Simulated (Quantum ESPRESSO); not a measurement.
## BAs (F-43m): converging a phonon run

Aim: how the phonons of BAs (F-43m) move with one setting, and at what cost.

Calculated with Quantum ESPRESSO 7.5; DFT LDA, scalar-relativistic, plane waves, PseudoDojo norm-conserving pseudopotentials.

The experiments to compare with:

“Thermal expansion coefficients of high thermal conducting BAs and BP materials” (2019, arxiv:1906.04101) reports for BAs, zinc blende, by single-crystal XRD (Mo K-alpha) (CVT-grown single crystal, 100 K): lattice constant a (cubic a at 100 K) 4.7741 ± 0.0015 Å.

“Basic Physical Properties of Cubic Boron Arsenide” (2019, arxiv:1911.11281) reports for BAs, zinc blende, by UV-visible absorption (single crystal grown by chemical vapor transport, 300 K): band gap (indirect optical gap from absorption edge) 1.82 eV [room-temperature optical absorption edge, not a zero-temperature fundamental gap].

This is a report of a sequence of runs, with most program output left out.

### Step 1. The structure

It takes space group F-43m (No. 216, cubic). The conventional cell has a = 4.777 Å, b = 4.777 Å, c = 4.777 Å, α = 90.00°, β = 90.00°, γ = 90.00°. Nearest to B lie 4 As at 2.07 Å. As has 4 B at 2.07 Å nearest. Farther neighbours are not listed.

### Step 2. A probe with smearing

Before anything dear is run, a loose run with smearing shows whether this is a metal and how far the cell is from rest.

Input file probe.in:

```
&control
   calculation = 'scf'
   prefix = 'x'
   outdir = './tmp'
   pseudo_dir = './pseudo'
   tprnfor = .true.
   tstress = .true.
   verbosity = 'high'
/
&system
   ibrav = 0
   nat = 2
   ntyp = 2
   ecutwfc = 88.0
   occupations = 'smearing'
   smearing = 'gaussian'
   degauss = 0.01
/
&electrons
   conv_thr = 1.0d-07
   mixing_beta = 0.7
   electron_maxstep = 100
/
ATOMIC_SPECIES
 B      10.8100  B.upf
 As     74.9216  As.upf
CELL_PARAMETERS angstrom
    -2.388500000    0.000000000    2.388500000
     0.000000000    2.388500000    2.388500000
    -2.388500000    2.388500000    0.000000000
ATOMIC_POSITIONS crystal
 B      0.000000000   0.000000000   0.000000000
 As     0.250000000   0.250000000   0.250000000
K_POINTS automatic
 6 6 6 0 0 0
```

Run with:

```
> OMP_NUM_THREADS=1 mpirun -n 4 pw.x -nk 4 -in probe.in > probe.out
```

It took 2.6 s on 4 MPI ranks of Arm Neoverse V1, shared host; 9.9 s of CPU time.

Numbers from this step:

| Property | Result |
| --- | --- |
| volume per atom | 13.63 Å³ |
| pressure | -3.929 GPa |
| gap on the k-mesh | 1.239 eV |

A gap of 1.2 eV opens on this mesh, so the crystal is taken as an insulator; the start stands at -3.9 GPa.

### Step 3. Relaxing the cell and atoms

The relaxation runs at a cutoff a fifth above that of the response, since stress converges more slowly with the basis than frequencies do. Forces and stress are brought to rest with tight thresholds.

Input file relax.in:

```
&control
   calculation = 'vc-relax'
   prefix = 'x'
   outdir = './tmp'
   pseudo_dir = './pseudo'
   tprnfor = .true.
   tstress = .true.
   forc_conv_thr = 2.0d-05
   etot_conv_thr = 1.0d-07
   nstep = 40
/
&system
   ibrav = 0
   nat = 2
   ntyp = 2
   ecutwfc = 106
   occupations = 'fixed'
   nbnd = 11
/
&electrons
   conv_thr = 1.0d-11
   mixing_beta = 0.7
   electron_maxstep = 100
/
&ions
/
&cell
   press_conv_thr = 0.2
/
ATOMIC_SPECIES
 B      10.8100  B.upf
 As     74.9216  As.upf
CELL_PARAMETERS angstrom
    -2.388500000    0.000000000    2.388500000
     0.000000000    2.388500000    2.388500000
    -2.388500000    2.388500000    0.000000000
ATOMIC_POSITIONS crystal
 B      0.000000000   0.000000000   0.000000000
 As     0.250000000   0.250000000   0.250000000
K_POINTS automatic
 10 10 10 0 0 0
```

Run with:

```
> OMP_NUM_THREADS=1 mpirun -n 4 pw.x -nk 4 -in relax.in > relax.out
```

Elapsed: 47 s, on 4 MPI ranks; 3.1 min of CPU time.

Step by step:

| step | energy less that of the first step (eV) | largest force (eV/Å) | pressure (GPa) | volume (Å³) |
| --- | --- | --- | --- | --- |
| 1 | 0.0000 | 0.0000 | -3.94 | 27.25 |
| 2 | -0.0088 | 0.0000 | -1.20 | 26.71 |
| 3 | -0.0096 | 0.0000 | 0.05 | 26.48 |
| 4 | -0.0096 | 0.0000 | 0.00 | 26.49 |
| 5 | -0.0096 | 0.0000 | 0.00 | 26.49 |
| 6 | -0.0096 | 0.0000 | 0.00 | 26.49 |

| conventional cell, symmetrised | before | after | change |
| --- | --- | --- | --- |
| a (Å) | 4.777 | 4.732 | -0.9 % |
| b (Å) | 4.777 | 4.732 | -0.9 % |
| c (Å) | 4.777 | 4.732 | -0.9 % |
| volume (Å³/atom) | 13.63 | 13.24 | -2.8 % |

The relaxed structure:

```cif
data_structure
_symmetry_space_group_name_H-M 'P 1'
_symmetry_Int_Tables_number 1
_cell_length_a 3.3460
_cell_length_b 3.3460
_cell_length_c 3.3460
_cell_angle_alpha 60.000
_cell_angle_beta 60.000
_cell_angle_gamma 60.000
_cell_volume 26.49
loop_
_atom_site_label
_atom_site_type_symbol
_atom_site_fract_x
_atom_site_fract_y
_atom_site_fract_z
_atom_site_occupancy
B1 B 0.00000 0.00000 0.00000 1
As2 As 0.25000 0.25000 0.25000 1
```

The last row of the table of steps is pw.x's closing run on a basis chosen anew for the final cell, so its energy can jump.

This step gave:

- volume per atom: 13.24 Å³
- pressure: 0.001 GPa
- gap on the k-mesh: 1.116 eV

The volume changes by -2.8 % from the cell with which this run began.

### Step 4. Ground state

Perturbation theory inherits every error of the wavefunctions, so the threshold is set near the limit of the arithmetic. With a gap, occupations are fixed, which also allows the response to an electric field.

Input file scf.in:

```
&control
   calculation = 'scf'
   prefix = 'x'
   outdir = './tmp'
   pseudo_dir = './pseudo'
   tprnfor = .true.
   tstress = .true.
/
&system
   ibrav = 0
   nat = 2
   ntyp = 2
   ecutwfc = 88.0
   occupations = 'fixed'
   nbnd = 11
/
&electrons
   conv_thr = 1.0d-12
   mixing_beta = 0.7
   electron_maxstep = 100
/
ATOMIC_SPECIES
 B      10.8100  B.upf
 As     74.9216  As.upf
CELL_PARAMETERS angstrom
    -2.365945728    0.000000000    2.365945728
     0.000000000    2.365945728    2.365945728
    -2.365945728    2.365945728    0.000000000
ATOMIC_POSITIONS crystal
 B      0.000000000   0.000000000   0.000000000
 As     0.250000000   0.250000000   0.250000000
K_POINTS automatic
 12 12 12 0 0 0
```

Run with:

```
> OMP_NUM_THREADS=1 mpirun -n 4 pw.x -nk 4 -in scf.in > scf.out
```

Elapsed: 11 s, on 4 MPI ranks; 45 s of CPU time.

Read from the output:

```yaml
pressure: -0.009 GPa
gap_on_the_k_mesh: 1.121 eV
```

The cell stands at -0.009 GPa, close enough for phonons.

### Step 5. Linear response at Γ

At q = 0 one unit cell holds all displacements; symmetry groups them into irreducible representations that are solved one by one. The response to a field gives ε∞ and the Born charges, which polar modes need.

Input file ph.in:

```
phonons
&inputph
   prefix = 'x'
   outdir = './tmp'
   fildyn = 'g.dyn'
   tr2_ph = 1.0d-18
   epsil = .true.
/
0.000000000000 0.000000000000 0.000000000000
```

Run with:

```
> OMP_NUM_THREADS=1 mpirun -n 4 ph.x -nk 4 -in ph.in > ph.out
```

It took 3.8 min on 4 MPI ranks.

This step gave:

```yaml
miss_of_the_charge_sum_rule: 0.004760 e
largest_acoustic_frequency_at_the_zone_centre_before_the_sum_rule: 3.33 cm⁻¹
highest_optical_zone_centre_mode_no_lo_to_term: 700.6 cm⁻¹
lowest_optical_zone_centre_mode: 700.6 cm⁻¹
mean_high_frequency_dielectric_constant: 9.634
largest_born_charge_in_size_third_of_the_trace: 0.5409 e
```

Born charge (rows field, columns displacement), before the sum rule (e), principal values of the symmetric part by kind of site:

| atom | atoms with these values | low | middle | high | mean |
| --- | --- | --- | --- | --- | --- |
| B1 | 1 | -0.5409 | -0.5409 | -0.5409 | -0.5409 |
| As2 | 1 | 0.5361 | 0.5361 | 0.5361 | 0.5361 |

In full for B1:

```
-0.5409  0.0000  0.0000
 0.0000 -0.5409  0.0000
 0.0000  0.0000 -0.5409
```

High-frequency dielectric tensor:

```
9.63 0.00 0.00
0.00 9.63 0.00
0.00 0.00 9.63
```

The acoustic modes at Γ come out as far as 3.3 cm⁻¹ from zero, where they should vanish, a small numerical error; the Born charges miss their sum rule by 0.0048 e, which is good.

### Step 6. Zone-centre analysis

A rigid shift of the crystal must cost nothing, but grids and finite bases break this; the acoustic sum rule is imposed before the matrix is diagonalised again. With Born charges the intensities follow, and the static dielectric tensor.

Input file dynmat.in:

```
&input
   fildyn = 'g.dyn'
   asr = 'simple'
   fileig = 'dynmat.eig'
   lperm = .true.
/
```

Run with:

```
> dynmat.x -in dynmat.in > dynmat.out
```

It took 0.47 s on 1 thread.

Read from the output:

- mean static dielectric constant: 9.750

Unit eigenvectors of the mass-weighted matrix after the sum rule; no LO-TO term. Modes at Γ, with each element's share of the kinetic energy:

| mode | frequency (cm⁻¹) | symmetry | B % | As % |
| --- | --- | --- | --- | --- |
| 1 | 0.0 | acoustic | 13 | 87 |
| 2 | 0.0 | acoustic | 13 | 87 |
| 3 | 0.0 | acoustic | 13 | 87 |
| 4 | 700.6 | T2 | 87 | 13 |
| 5 | 700.6 | T2 | 87 | 13 |
| 6 | 700.6 | T2 | 87 | 13 |

Displacements in mode 4 (700.6 cm⁻¹), the largest set to 1:
```
B1   0.00  0.00  1.00
As2  0.00  0.00 -0.14
```

Degenerate modes summed, no LO-TO term. Infrared lines, with heights relative to the strongest:

| position (cm⁻¹) | lines merged | label | IR intensity, relative |
| --- | --- | --- | --- |
| 701 | 3 | T2 | 100 |

Static dielectric tensor (ions relaxed, fixed cell):

```
9.75 0.00 0.00
0.00 9.75 0.00
0.00 0.00 9.75
```

The rule moves no optical mode by more than 0.1 cm⁻¹.

### Step 7. Modes along a direction of q (1 0 0)

A longitudinal polar mode sets up a macroscopic field that stiffens it; the term hangs on the direction from which q goes to zero.

Input file dynmat.in:

```
&input
   fildyn = 'g.dyn'
   asr = 'simple'
   fileig = 'dynmat.eig'
   q(1) = 1.0
   q(2) = 0.0
   q(3) = 0.0
/
```

Run with:

```
> dynmat.x -in dynmat.in > dynmat.out
```

It took 0.45 s on 1 thread.

Read from the output:

```
highest mode moved by the LO-TO term : 704.8 cm⁻¹
```

Zone-centre frequencies as printed; negative means imaginary. Modes:

| mode | frequency (cm⁻¹) |
| --- | --- |
| 1 | 0 |
| 2 | 0 |
| 3 | 0 |
| 4 | 700.6 |
| 5 | 700.6 |
| 6 | 704.8 |

The field moves one mode, from 701 to 705 cm⁻¹; the others stay.

### Step 8. Self-consistent run for the response, k mesh 4×4×4

The response is a sum over the zone, so the k mesh is scanned at a fixed cell.

scf.in: that of step 4 with these lines changed.

```diff
@@ -32,2 +32,2 @@
 K_POINTS automatic
- 12 12 12 0 0 0
+ 4 4 4 0 0 0
```

Run with:

```
> OMP_NUM_THREADS=1 mpirun -n 4 pw.x -nk 4 -in scf.in > scf.out
```

Wall time 2.1 s (4 MPI ranks); 8 s of CPU time.

### Step 9. Zone-centre response, k mesh 4×4×4

It starts from a fresh copy of the ground state of step 8.

ph.in: that of step 5 with these lines changed.

```diff
@@ -4,3 +4,3 @@
    outdir = './tmp'
-   fildyn = 'g.dyn'
+   fildyn = 's.dyn'
    tr2_ph = 1.0d-18
```

Run with:

```
> OMP_NUM_THREADS=1 mpirun -n 4 ph.x -nk 4 -in ph.in > ph.out
```

It took 28 s on 4 MPI ranks.

### Step 10. Ground state, k mesh 6×6×6

scf.in: that of step 8 with these lines changed.

```diff
@@ -32,2 +32,2 @@
 K_POINTS automatic
- 4 4 4 0 0 0
+ 6 6 6 0 0 0
```

Run with:

```
> OMP_NUM_THREADS=1 mpirun -n 4 pw.x -nk 4 -in scf.in > scf.out
```

It took 3.3 s on 4 MPI ranks; 13 s of CPU time.

### Step 11. Zone-centre response, k mesh 6×6×6

It starts from a fresh copy of the ground state of step 10.

ph.in is that of step 9.

Run with:

```
> OMP_NUM_THREADS=1 mpirun -n 4 ph.x -nk 4 -in ph.in > ph.out
```

Run time: 52 s. Hardware: 4 MPI ranks; 3.5 min of CPU time.

### Step 12. Ground state, k mesh 8×8×8

scf.in: that of step 10 with these lines changed.

```diff
@@ -32,2 +32,2 @@
 K_POINTS automatic
- 6 6 6 0 0 0
+ 8 8 8 0 0 0
```

Run with:

```
> OMP_NUM_THREADS=1 mpirun -n 4 pw.x -nk 4 -in scf.in > scf.out
```

It took 5.5 s on 4 MPI ranks; 22 s of CPU time.

### Step 13. Linear response at Γ, k mesh 8×8×8

It starts from a fresh copy of the ground state of step 12.

ph.in is that of step 11.

Run with:

```
> OMP_NUM_THREADS=1 mpirun -n 4 ph.x -nk 4 -in ph.in > ph.out
```

The job ended after 1.7 min (4 MPI ranks).

### Step 14. Self-consistent run for the response, k mesh 10×10×10

scf.in: that of step 12 with these lines changed.

```diff
@@ -32,2 +32,2 @@
 K_POINTS automatic
- 8 8 8 0 0 0
+ 10 10 10 0 0 0
```

Run with:

```
> OMP_NUM_THREADS=1 mpirun -n 4 pw.x -nk 4 -in scf.in > scf.out
```

Elapsed: 7.9 s, on 4 MPI ranks.

### Step 15. Zone-centre response, k mesh 10×10×10

It starts from a fresh copy of the ground state of step 14.

ph.in is that of step 13.

Run with:

```
> OMP_NUM_THREADS=1 mpirun -n 4 ph.x -nk 4 -in ph.in > ph.out
```

Wall time 2.5 min (4 MPI ranks).

### Step 16. Linear response at Γ, k mesh 12×12×12

It starts from a fresh copy of the ground state of step 4.

ph.in is that of step 15.

The job ended after 3.8 min (4 MPI ranks; 15 min of CPU time).

The highest optical mode without the LO-TO term lies at 700.6 cm⁻¹, -0.1 from the run before.

### Step 17. Ground state, k mesh 14×14×14

scf.in: that of step 14 with these lines changed.

```diff
@@ -32,2 +32,2 @@
 K_POINTS automatic
- 10 10 10 0 0 0
+ 14 14 14 0 0 0
```

Run with:

```
> OMP_NUM_THREADS=1 mpirun -n 4 pw.x -nk 4 -in scf.in > scf.out
```

Elapsed: 16 s, on 4 MPI ranks; 63 s of CPU time.

### Step 18. Linear response at Γ, k mesh 14×14×14

It starts from a fresh copy of the ground state of step 17.

ph.in is that of step 16.

Run with:

```
> OMP_NUM_THREADS=1 mpirun -n 4 ph.x -nk 4 -in ph.in > ph.out
```

Elapsed: 5.4 min, on 4 MPI ranks.

The highest optical mode without the LO-TO term lies at 700.6 cm⁻¹, -0.0 from the run before.

### Step 19. Ground state, k mesh 16×16×16

scf.in: that of step 17 with these lines changed.

```diff
@@ -32,2 +32,2 @@
 K_POINTS automatic
- 14 14 14 0 0 0
+ 16 16 16 0 0 0
```

Run with:

```
> OMP_NUM_THREADS=1 mpirun -n 4 pw.x -nk 4 -in scf.in > scf.out
```

The job ended after 22 s (4 MPI ranks; 90 s of CPU time).

### Step 20. Zone-centre response, k mesh 16×16×16

It starts from a fresh copy of the ground state of step 19.

ph.in is that of step 18.

Run with:

```
> OMP_NUM_THREADS=1 mpirun -n 4 ph.x -nk 4 -in ph.in > ph.out
```

Run time: 7.8 min. Hardware: 4 MPI ranks.

The highest optical mode without the LO-TO term lies at 700.6 cm⁻¹, +0.0 from the run before.

### Step 21. The series together: k divisions

No sum rule. Series, by row:

| k divisions (longest) | mode 1 (cm⁻¹) | mode 2 (cm⁻¹) | mode 3 (cm⁻¹) | mode 4 (cm⁻¹) | mode 5 (cm⁻¹) | mode 6 (cm⁻¹) | mean ε∞ | pressure (GPa) | CPU time (s) |
| --- | --- | --- | --- | --- | --- | --- | --- | --- | --- |
| 4 | 4.34 | 4.34 | 4.34 | 715 | 715 | 715 | 14.76 | 0.6 | 117.9 |
| 6 | 4.24 | 4.24 | 4.24 | 702.7 | 702.7 | 702.7 | 11.02 | 0.03 | 221.3 |
| 8 | 3.31 | 3.31 | 3.31 | 700.9 | 700.9 | 700.9 | 10 | -0.01 | 427.8 |
| 10 | 3.4 | 3.4 | 3.4 | 700.6 | 700.6 | 700.6 | 9.715 | -0.01 | 638.7 |
| 12 | 3.33 | 3.33 | 3.33 | 700.6 | 700.6 | 700.6 | 9.634 | -0.01 | 954.6 |
| 14 | 3.81 | 3.81 | 3.81 | 700.6 | 700.6 | 700.6 | 9.611 | -0.01 | 1368 |
| 16 | 3.96 | 3.96 | 3.96 | 700.6 | 700.6 | 700.6 | 9.605 | -0.01 | 1969 |

Shifts of the modes along the series. Table of frequency less that of the tightest run, optical mode 1 by k divisions:

| k divisions | frequency less that of the tightest run, optical mode 1 (cm⁻¹) |
| --- | --- |
| 4.00 | 14.4 |
| 6.00 | 2.08 |
| 8.00 | 0.34 |
| 10.00 | 0.07 |
| 12.00 | 0.01 |
| 14.00 | 0 |
| 16.00 | 0 |

The optical modes lie up to 14.4 cm⁻¹ from the reference run of the series, and 0.00 cm⁻¹ in the run next to it. These are the frequencies of ph.x before the sum rule.

### Step 22. What came out

```json
{"space group after relaxation": "F-43m", "volume per atom": "13.2 Å³", "gap on the k-mesh": "1.12 eV", "highest optical zone-centre mode (no LO-TO term)": "700.6 cm⁻¹", "highest mode moved by the LO-TO term": "704.8 cm⁻¹", "mean high-frequency dielectric constant": "9.63", "largest Born charge in size (third of the trace)": "0.541 e", "mean static dielectric constant": "9.75", "imaginary optical modes at the zone centre (no q mesh in this session)": "none", "shift between the two tightest values of k divisions": "0 cm⁻¹"}
```

The step to the tightest k divisions moves no mode (acoustic ones at Γ apart) by more than 0.05 cm⁻¹, and from k divisions 8 on these modes hold within 1 cm⁻¹ of the tightest run. Over the series in k divisions the highest listed mode runs from 700.6 to 715.0 cm⁻¹ and the CPU time spans a factor of 17. At the LDA level the optical modes of BAs (F-43m) at the zone centre (no LO-TO term) lie at 701 cm⁻¹. Along the directions run, the highest mode that the macroscopic field moves lies at 705 cm⁻¹. Lattice motion raises the mean dielectric constant from 9.634 to 9.750. The Lyddane-Sachs-Teller relation holds: (ωLO/ωTO)² is 1.01 and ε₀/ε∞ is 1.01. These are harmonic frequencies at zero temperature: anharmonic shifts and linewidths and thermal expansion are left out.

Computed beside measured:

| quantity | measured | LDA PseudoDojo norm-conserving, Quantum ESPRESSO |
| --- | --- | --- |
| lattice constant a (Å) | 4.7741 | 4.732 (-0.9 %) |
| band gap (gap on the k-mesh) (eV) | 1.82 | 1.12 (-0.70 eV) |

Measured values from arxiv:1906.04101 (2019) and arxiv:1911.11281 (2019).

Verdict: The lattice constant a is off by -0.9 %: fair agreement. The band gap is off by -0.70 eV. Local and semilocal functionals usually give gaps below the measured ones. The computed gap is read on a k-mesh, which can miss the band edges. An optical gap can lie under the band gap by the exciton's binding. Zero-point and thermal motion shift the measured gap. The grades are ours: good and fair within 0.7 and 1.5 % for the lattice constant a. Zero-point motion and thermal expansion (measured at up to 100 K) are not in the computed lattice constants.

[Host names and launcher messages were left out of these logs when they were recorded.]

[Logs are printed without paths, hosts, clocks, repeated set-up lines and the standing remarks that a program may print on its own settings, such as how far it seeks lower states.]

[Hosts, paths, dates, database ids (printed as entryN), source tags and the programs' standing remarks are cut or masked in the printed files.]
